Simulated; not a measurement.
**Where Ca_Al puts its levels in the gap of Al2O3 (R-3c)**

Charge states of Ca_Al in Al2O3 (R-3c), set against the band edges. Model: a cell of 80 host atoms with 1 Al taken out and 1 Ca put in.

Main program and level: unnamed code; place-levels on PBEsol runs: charge-transition levels and formation energies with image-charge correction and potential alignment at the atomic sites; PAW set soft_1.

**What experiment says.**

“Multi-petahertz electron interference in Cr:Al2O3 solid-state material” (2018, pmc:5906618) quotes from earlier work for Al2O3, alpha (corundum) (high-purity reference sample): band gap (optical band gap of host from absorption) 8.7 eV [literature value quoted for a high-purity sample; optical absorption edge, temperature …].

## Step 1: The starting structure

The cell holds 80 atoms: 31 Al, 1 Ca and 48 O. Cell: a = 10.278 Å, b = 10.278 Å, c = 10.278 Å, α = 55.3°, β = 55.3°, γ = 55.3°. It derives from Al2O3 (space group R-3c). Nearest the centre at fractional (0.426, 0.426, 0.426): Ca2 at 0.00 Å, O49 at 1.86 Å, O20 at 1.86 Å, O26 at 1.86 Å, O47 at 1.97 Å, O25 at 1.97 Å, O18 at 1.97 Å, Al1 at 2.66 Å.

Coordinates:

```xyz
80
Lattice="4.7733 2.7559 8.6752 -4.7733 2.7559 8.6752 0.0000 -5.5117 8.6752" Properties=species:S:1:pos:R:3 pbc="T T T"
Al    0.0000    0.0000    8.4317
Ca    0.0000    0.0000   11.0876
Al    0.0000    0.0000    1.9253
Al    0.0000    0.0000    4.5811
O     0.9268   -1.3779    5.4220
O     1.6567    0.1137    7.5908
O    -1.6567   -0.1137    5.4220
O     0.7299    1.4916    5.4220
O    -0.7299   -1.4916    7.5908
O    -0.9268    1.3779    7.5908
Al    0.0000   -2.7559   12.7694
Al    0.0000   -2.7559   15.4252
Al    0.0000   -2.7559    6.2629
Al    0.0000   -2.7559    8.9188
O     0.9268   -4.1338    9.7597
O     1.6567   -2.6422   11.9285
O    -1.6567   -2.8696    9.7597
O     0.7299   -1.2642    9.7597
O    -0.7299   -4.2475   11.9285
O    -0.9268   -1.3779   11.9285
Al   -2.3867    1.3779   12.7694
Al   -2.3867    1.3779   15.4252
Al   -2.3867    1.3779    6.2629
Al   -2.3867    1.3779    8.9188
O    -1.4598    0.0000    9.7597
O    -0.7299    1.4916   11.9285
O    -4.0434    1.2642    9.7597
O    -1.6567    2.8696    9.7597
O    -3.1166   -0.1137   11.9285
O    -3.3135    2.7559   11.9285
Al   -2.3867   -1.3779   17.1070
Al   -2.3867   -1.3779   19.7628
Al   -2.3867   -1.3779   10.6005
Al   -2.3867   -1.3779   13.2564
O    -1.4598   -2.7559   14.0973
O    -0.7299   -1.2642   16.2661
O    -4.0434   -1.4916   14.0973
O    -1.6567    0.1137   14.0973
O    -3.1166   -2.8696   16.2661
O    -3.3135    0.0000   16.2661
Al    2.3867    1.3779   12.7694
Al    2.3867    1.3779   15.4252
Al    2.3867    1.3779    6.2629
Al    2.3867    1.3779    8.9188
O     3.3135    0.0000    9.7597
O     4.0434    1.4916   11.9285
O     0.7299    1.2642    9.7597
O     3.1166    2.8696    9.7597
O     1.6567   -0.1137   11.9285
O     1.4598    2.7559   11.9285
Al    2.3867   -1.3779   17.1070
Al    2.3867   -1.3779   19.7628
Al    2.3867   -1.3779   10.6005
Al    2.3867   -1.3779   13.2564
O     3.3135   -2.7559   14.0973
O     4.0434   -1.2642   16.2661
O     0.7299   -1.4916   14.0973
O     3.1166    0.1137   14.0973
O     1.6567   -2.8696   16.2661
O     1.4598    0.0000   16.2661
Al    0.0000    2.7559   17.1070
Al    0.0000    2.7559   19.7628
Al    0.0000    2.7559   10.6005
Al    0.0000    2.7559   13.2564
O     0.9268    1.3779   14.0973
O     1.6567    2.8696   16.2661
O    -1.6567    2.6422   14.0973
O     0.7299    4.2475   14.0973
O    -0.7299    1.2642   16.2661
O    -0.9268    4.1338   16.2661
Al    0.0000    0.0000   21.4446
Al    0.0000    0.0000   24.1004
Al    0.0000    0.0000   14.9382
Al    0.0000    0.0000   17.5940
O     0.9268   -1.3779   18.4349
O     1.6567    0.1137   20.6037
O    -1.6567   -0.1137   18.4349
O     0.7299    1.4916   18.4349
O    -0.7299   -1.4916   20.6037
O    -0.9268    1.3779   20.6037
```

Known beforehand: the electronic dielectric constant, (3.29, 3.29, 3.26), and the static one, (9.66, 9.66, 11.75), from a response run on this crystal (DFPT, PBEsol) at that run's own cell.

The cell's shortest repeat is 9.5 Å.

## Step 2: Charge states

A transition level is the Fermi level at which two charge states cost the same, so each charge needs its own total energy, at its own relaxed structure.

Each atom starts 0.05 Å or so off its site in a random direction: a symmetric start keeps its symmetry, and would miss off-centre moves and Jahn–Teller distortions. Forces are taken at one point at (¼, ¼, ¼). The cell holds 1 electron more than the neutral one, with a uniform background that keeps it neutral on the whole.

The sampling was tested on the host first: at the k-points planned (1x1x1 shifted 0.25 0.25 0.25) its energy lies 0.004 eV an atom from the dense-mesh value, under the bound of 0.02 eV set for this test; that bounds the host's error, not the defect's.

One state's input; the others differ in charge, spin, start and seed, and in occupations where the table says so.

Input file qm1.relax/input.yaml:

```yaml
crystal:
  lattice:
    - [2.38665266, 1.37793456, 4.33762254]
    - [-2.38665266, 1.37793456, 4.33762254]
    - [0.0, -2.75586912, 4.33762254]
  atoms:
    - { symbol: Al, position: [0.6479532, 0.6479532, 0.6479532] }
    - { symbol: Al, position: [0.8520468, 0.8520468, 0.8520468] }
    - { symbol: Al, position: [0.1479532, 0.1479532, 0.1479532] }
    - { symbol: Al, position: [0.3520468, 0.3520468, 0.3520468] }
    - { symbol: O, position: [0.44416831, 0.05583169, 0.75] }
    - { symbol: O, position: [0.94416831, 0.25, 0.55583169] }
    - { symbol: O, position: [0.05583169, 0.75, 0.44416831] }
    - { symbol: O, position: [0.75, 0.44416831, 0.05583169] }
    - { symbol: O, position: [0.25, 0.55583169, 0.94416831] }
    - { symbol: O, position: [0.55583169, 0.94416831, 0.25] }
  supercell: [2, 2, 2]
  defects: [{ substitution: { at: 1, symbol: Ca } }]
total_charge: -1
basis:
  ecutwfc: 420
  xc_grid: 2
hamiltonian:
  xc: pbesol
  pseudopotentials: { kind: paw, paw: { folder: soft_1 }, xc_functional: pbe }
kpoints:
  mp_grid: { grid: [1, 1, 1], shift: [0.25, 0.25, 0.25] }
scf:
  occupations: { method: fixed }
  max_iter: 80
output:
  forces: true
  charged_corrections: { epsilon: [3.29, 3.29, 3.26], static_epsilon: [9.66, 9.66, 11.75] }
relax:
  f_tol: 0.02
  max_steps: 80
  random_displacement: { amplitude: 0.05, seed: 3656 }
checkpoint:
  write: "../qm1.relax.run"
  compress: false
  write_wavefunctions: true
  write_every: 100000
```

Launch:

```bash
$ dft run input.yaml --threads 4 --pin off --max-ram 7536MiB --backend cpu --events-out ev --progress --plain --runs-dir out
```

Defect states can disperse in a cell of this size, so the energy is taken again at a 2×2×2 shifted mesh, on the relaxed structure.

The run of this state that the levels use, under PBEsol:

Input file qm1.point/input.yaml:

```yaml
crystal:
  checkpoint: "../qm1.relax.run"
  host: checkpoint
total_charge: -1
basis:
  ecutwfc: 420
  xc_grid: 2
hamiltonian:
  xc: pbesol
  pseudopotentials: { kind: paw, paw: { folder: soft_1 }, xc_functional: pbe }
kpoints:
  mp_grid: { grid: [2, 2, 2], shift: [0.5, 0.5, 0.5] }
scf:
  occupations: { method: fermi_dirac, width: 0.01 }
  max_iter: 80
output:
  forces: true
  eigenvalues: true
  charged_corrections:
    epsilon: [3.29, 3.29, 3.26]
    static_epsilon: [9.66, 9.66, 11.75]
    defect_position: [0.426023, 0.426023, 0.426023]
  eigenstates: { localisation: true }
  populations: true
  band_densities: [{ bands: [v1, v1] }, { bands: [c1, c1] }]
  write_density: true
  write_potential: true
  volumetric_format: npy
checkpoint:
  read: "../qm1.relax.run"
  write: "../qm1.point.run"
  compress: false
  write_wavefunctions: false
  write_every: 100000
```

Relaxations under PBEsol at one point at (¼, ¼, ¼); times on 4 threads of Arm Neoverse V1, shared host:

```
charge  moment (μB)  occupations        outcome  steps  largest displacement against the far atoms (Å)     time
    −1            0        fixed      converged      6                                            0.31     56 s
     0            1        fixed      converged      7                                            0.32  3.2 min
    +1            0        fixed  not converged      -                                               -     48 s
    +1            0  fermi-dirac      converged      7                                            0.33     77 s
    +1            2        fixed      converged      7                                            0.34  3.1 min
```

Single points under PBEsol at a 2×2×2 shifted mesh; times on 4 threads of Arm Neoverse V1, shared host:

```
charge  moment (μB)  occupations    outcome     time
    −1            0  fermi-dirac  converged     77 s
     0            1  fermi-dirac  converged  3.3 min
    +1            0  fermi-dirac  converged     74 s
    +1            2  fermi-dirac  converged  2.8 min
```

Distances (Å) from Ca2 to the nearest atoms after relaxation with PBEsol:

```
charge  moment (μB)      1.      2.      3.      4.      5.      6.
    −1            0  O 2.06  O 2.06  O 2.06  O 2.28  O 2.28  O 2.28
     0            1  O 2.07  O 2.07  O 2.08  O 2.27  O 2.27  O 2.27
    +1            0  O 2.08  O 2.08  O 2.08  O 2.27  O 2.27  O 2.27
    +1            2  O 2.09  O 2.09  O 2.09  O 2.27  O 2.27  O 2.27
```

## Step 3: Placing the levels, PBEsol

A charged cell interacts with its images and the background, and its potential has another zero than the host's. place-levels removes the first by a point-charge model, screened by the static dielectric constant since the ions have relaxed around the charge, and the second by comparing potentials at atoms far from the defect.

The host is a run of the defect-free crystal in the same cutoffs, grids and k-points, so that basis and sampling errors cancel in part in the differences. The host is run in a cell of 10 atoms on a matching mesh. Its band edges are searched through the zone by a band path, so the gap is smaller than, or equal to, that on the mesh. Chemical potentials are energies per atom of Al (fcc) and Ca (fcc), run with the same functional and cutoff.

Input file levels.point.yaml:

```yaml
host:
  run: host.point.run
states: [qm1.point.run, q0_M1.point.run, qp1.point.run, qp1_M2.point.run]
geometry_from:
  qm1.point.run: qm1.relax.run
  q0_M1.point.run: q0_M1.relax.run
  qp1.point.run: qp1.relax_smeared.run
  qp1_M2.point.run: qp1_M2.relax.run
  host.point.run: host.relax.run
chemical_potentials:
  Al:
    energy: -524.554572
    dataset: <sha256 of the dataset>
  Ca:
    energy: -1793.732186
    dataset: <sha256 of the dataset>
epsilon: [3.29, 3.29, 3.26]
static_epsilon: [9.66, 9.66, 11.75]
vertical:
  - { from: qm1.point.run, to: qm1.point_neutral.run }
  - { from: qp1.point.run, to: qp1.point_neutral.run }
  - { from: qp1_M2.point.run, to: qp1_M2.point_neutral.run }
```

Launch:

```bash
$ dft place-levels levels.point.yaml -- --threads 4 --pin off --max-ram 7536MiB
```

Numbers of over 12 decimals in the logs are rounded to 6 here.

The program printed:

```text
[... repeated set-up lines and file paths are left out, and long positions are rounded to six places ...]
(+1/0) 0.025 eV above the valence edge, 6.013 eV under the conduction edge
(0/-1) 0.544 eV above the valence edge, 5.494 eV under the conduction edge
formation energy of charge +1: +4.553 eV with the Fermi level at the valence edge
formation energy of charge 0: +4.578 eV with the Fermi level at the valence edge
formation energy of charge -1: +5.122 eV with the Fermi level at the valence edge
vertical -1 to 0: no energy, since no alignment is typed
  the change from vertical[0].from (qm1.point.run) to vertical[0].to (qm1.point_neutral.run): by its potential at epsilon [3.29, 3.29, 3.26] it stands at 0.502 0.502 0.503, with an rms radius of about 3.9 Å (2.2 2.2 2.2 Å across the planes of the cell's [...]
vertical +1 to 0: no energy, since no alignment is typed
  the change from vertical[1].from (qp1.point.run) to vertical[1].to (qp1.point_neutral.run): by its potential at epsilon [3.29, 3.29, 3.26] it stands at 0.483 0.483 0.483, with an rms radius of about 4.4 Å (2.5 2.5 2.5 Å across the planes of the cell's [...]
vertical +1 to 0: no energy, since no alignment is typed
  the change from vertical[2].from (qp1_M2.point.run) to vertical[2].to (qp1_M2.point_neutral.run): by its potential at epsilon [3.29, 3.29, 3.26] it stands at 0.519 0.520 0.520, with an rms radius of about 3.9 Å (2.2 2.2 2.2 Å across the planes of the cell's [...]
  edges by pbesol, gap 6.038 eV; the host is sampled to repeats of 19.09 Å
  the defect's cells are sampled to repeats of 19.09 Å, like sampling
[...]
of states[1] (q0_M1.point.run): its alignment with the host at atomic sites is doubtful: the mean over the far sites moves by -0.0662 eV from their farther parts to their nearer, more than 0.05 eV. [...]
  of states[0] (qm1.point.run): it parts from the run at its places by a charge that spreads by about 2.2 Å along one vector (1.4 Å or more is wide), by its potential at epsilon [3.29, 3.29, 3.26], taken for that of held ions (one typed too small widens it), [...]
  of states[2] (qp1.point.run): it parts from the run at its places by a charge that spreads by about 2.5 Å along one vector (1.4 Å or more is wide), by its potential at epsilon [3.29, 3.29, 3.26], taken for that of held ions (one typed too small widens it), [...]
  of vertical[0].from (qm1.point.run): its displacements don't fall off away from the defect: farther atoms stand 0.015 Å off the host's places. [...]
  vertical[0].to (qm1.point_neutral.run): levels filled in part (TS 0.006 eV): its energy is of no whole electron's
  of vertical[0].to (qm1.point_neutral.run): its displacements don't fall off away from the defect: farther atoms stand 0.015 Å off the host's places. [...]
  vertical[1].from (qp1.point.run): levels filled in part (TS 0.012 eV): its energy is of no whole electron's
  of vertical[1].from (qp1.point.run): its displacements don't fall off away from the defect: farther atoms stand 0.019 Å off the host's places. [...]
  vertical[1].to (qp1.point_neutral.run): levels filled in part (TS 0.006 eV): its energy is of no whole electron's
  of vertical[1].to (qp1.point_neutral.run): its displacements don't fall off away from the defect: farther atoms stand 0.019 Å off the host's places. [...]
  of vertical[2].from (qp1_M2.point.run): its displacements don't fall off away from the defect: farther atoms stand 0.023 Å off the host's places. [...]
  vertical[2].to (qp1_M2.point_neutral.run): levels filled in part (TS 0.006 eV): its energy is of no whole electron's
  of vertical[2].to (qp1_M2.point_neutral.run): its displacements don't fall off away from the defect: farther atoms stand 0.023 Å off the host's places. [...]
```

Run time: 0.49 s. Hardware: 4 threads of Arm Neoverse V1, shared host.

Levels between the charges placed, in eV above the valence top:

```
        gap (eV)  (+1/0)  (0/−1)
PBEsol      6.04    0.02    0.54
```

Corrections by state:

```
charge  moment (μB)  image terms and alignment (eV)  band filling (eV)                                ε used  over the lowest of its charge, as the program ranks them, band filling apart (eV)
    +1          2.0                           0.287                  -  principal values (9.66, 9.66, 11.75)                                                                              0.000
     0          1.0                           0.000                  -                                     -                                                                              0.000
    −1          0.0                           0.091                  -  principal values (9.66, 9.66, 11.75)                                                                              0.000
    +1          0.0                           0.279                  -  principal values (9.66, 9.66, 11.75)                                                                              0.086
```

The charged structures listed were also run neutral, and place-levels reads from each pair, by the potential or the spins, how wide the charge is by which they differ; that can be the carrier of either run.

```
charge  rms radius (Å)  spread where it is widest against the cell (Å)  wide from (Å)  reading
    +1             3.9                                            2.23           1.36     wide
    −1             3.9                                            2.24           1.36     wide
```

The neutral runs of these pairs need not share the spin of the lowest neutral state, and very wide values only mean spread over the cell.

From the program's caveats on the states, each cut to its opening words:

- charge +1 (2 μB), −1: it parts from the run at its places by a charge that spreads by about 2.2 Å along one vector (1.4 Å or more is wide), by its potential at epsilon [3.29, 3.29, [...]
- charge +1 (2 μB): its alignment with the host at atomic sites is doubtful: the mean over the far sites moves by -0.0549 eV from their farther parts to their nearer, more than [...]
- charge +1 (2 μB): the far atoms show a dipole or second moment of the defect's charge, for which the correction takes or leaves out 0.087 eV: further moments aren't read, and [...]
- charge +1 (2 μB): its displacements don't fall off away from the defect: farther atoms stand 0.023 Å off the host's places
- charge 0 (1 μB): its alignment with the host at atomic sites is doubtful: the mean over the far sites moves by -0.0662 eV from their farther parts to their nearer, more than [...]
- charge 0 (1 μB), −1: its displacements don't fall off away from the defect: farther atoms stand 0.015 Å off the host's places
- charge −1: its alignment with the host at atomic sites is doubtful: the mean over the far sites moves by -0.0741 eV from their farther parts to their nearer, more than [...]
- charge +1: it parts from the run at its places by a charge that spreads by about 2.5 Å along one vector (1.4 Å or more is wide), by its potential at epsilon [3.29, 3.29, [...]
- charge +1: its alignment with the host at atomic sites is doubtful: the mean over the far sites moves by -0.0545 eV from their farther parts to their nearer, more than [...]
- charge +1: its displacements don't fall off away from the defect: farther atoms stand 0.019 Å off the host's places

Chemical potentials of the elements' reference phases, run alike. Formation energy by charge state (elemental references; gap 6.04 eV):

```
charge  at valence top (eV)  at conduction bottom (eV)  correction included (eV)
    +1                 4.55                      10.59                      0.29
     0                 4.58                       4.58                      0.00
    −1                 5.12                      -0.92                      0.09
```

Fermi level (eV), lowest formation energy (eV) and a bar from the least value:
```
     0.00       4.55 ##############################
     0.55       4.57 ##############################
     1.10       4.03 ###########################
     1.65       3.48 ########################
     2.19       2.93 #####################
     2.74       2.38 ##################
     3.30       1.83 ###############
     3.84       1.28 ############
     4.39       0.73 #########
     4.94       0.18 ######
     5.49      -0.37 ###
     6.04      -0.92
```

## Step 4: Summary of results

| Property | Result |
| --- | --- |
| gap of the host | 6.04 eV (PBEsol) |
| level (plus 1/0) | 0.02 eV above the valence top |
| level (0/minus 1) | 0.54 eV above the valence top |
| lowest of the charges placed, just above the valence top (0.02 eV) | +1 |
| lowest of the charges placed, just below the conduction bottom (0.02 eV) | −1 |
| lowest formation energy at mid-gap of the charges run, elemental references | 2.10 eV |

In words: Of the charges placed (−1, 0 and +1), the lowest changes at 0.02 eV (+1/0) and 0.54 eV (0/−1) above the valence top, in a gap of 6.04 eV. (+1/0) lies nearer to a band edge than the share of the finite-size correction in it (0.29 eV), and that correction holds for a localised charge alone. (+1/0) lies 0.02 eV from a band edge, less than the doubt on such levels. Charges above +1 and below −1 were not placed, so these runs say nothing of levels that involve them. States placed: +1 at 2 μB and 0 μB; 0 at 1 μB; −1 at 0 μB. Other spin states or structures, where not listed, weren't placed. Ca is taken at its element; compounds, which aren't counted here, bound the chemical potentials and would shift these formation energies. The program doubts the alignment of potentials for at least one state, a sign that the cell is small. Limits: PBEsol makes the gap too small and tends to spread out bound carriers; where a gas molecule sets a chemical potential or the host's formation energy, its binding is uncorrected; force components of up to 0.17 eV/Å remain in a run at the final settings.

Comparison with the measured values:

```
                                                                                                 quantity  measured           PBEsol
band gap (least gap of the host; the measured gap is an optical one, which needn't be the least gap) (eV)       8.7  6.04 (-2.66 eV)
```

Measured values from pmc:5906618 (2018).

How well it matches: The band gap is off by -2.66 eV: a clear miss. Local and semilocal functionals usually give gaps below the measured ones. An optical gap can lie under the band gap by the exciton's binding. Zero-point and thermal motion shift the measured gap.

[Logs are printed without paths, hosts, clocks, repeated set-up lines and the standing remarks that a program may print on its own settings, such as how far it seeks lower states.]

[Hosts, paths, dates, database ids (printed as entryN), source tags and the programs' standing remarks are cut or masked in the printed files.]

[Where a table of states has a column of steps, it counts the stored structures, which are thinned; the runs took as many ionic steps or more.]

[A defect's name tells the site on which it was built; relaxed atoms can leave that site.]

[For some hosts the program warned that the k-mesh of the response run may be too coarse for force constants and the static dielectric constant; such warnings are not shown here.]
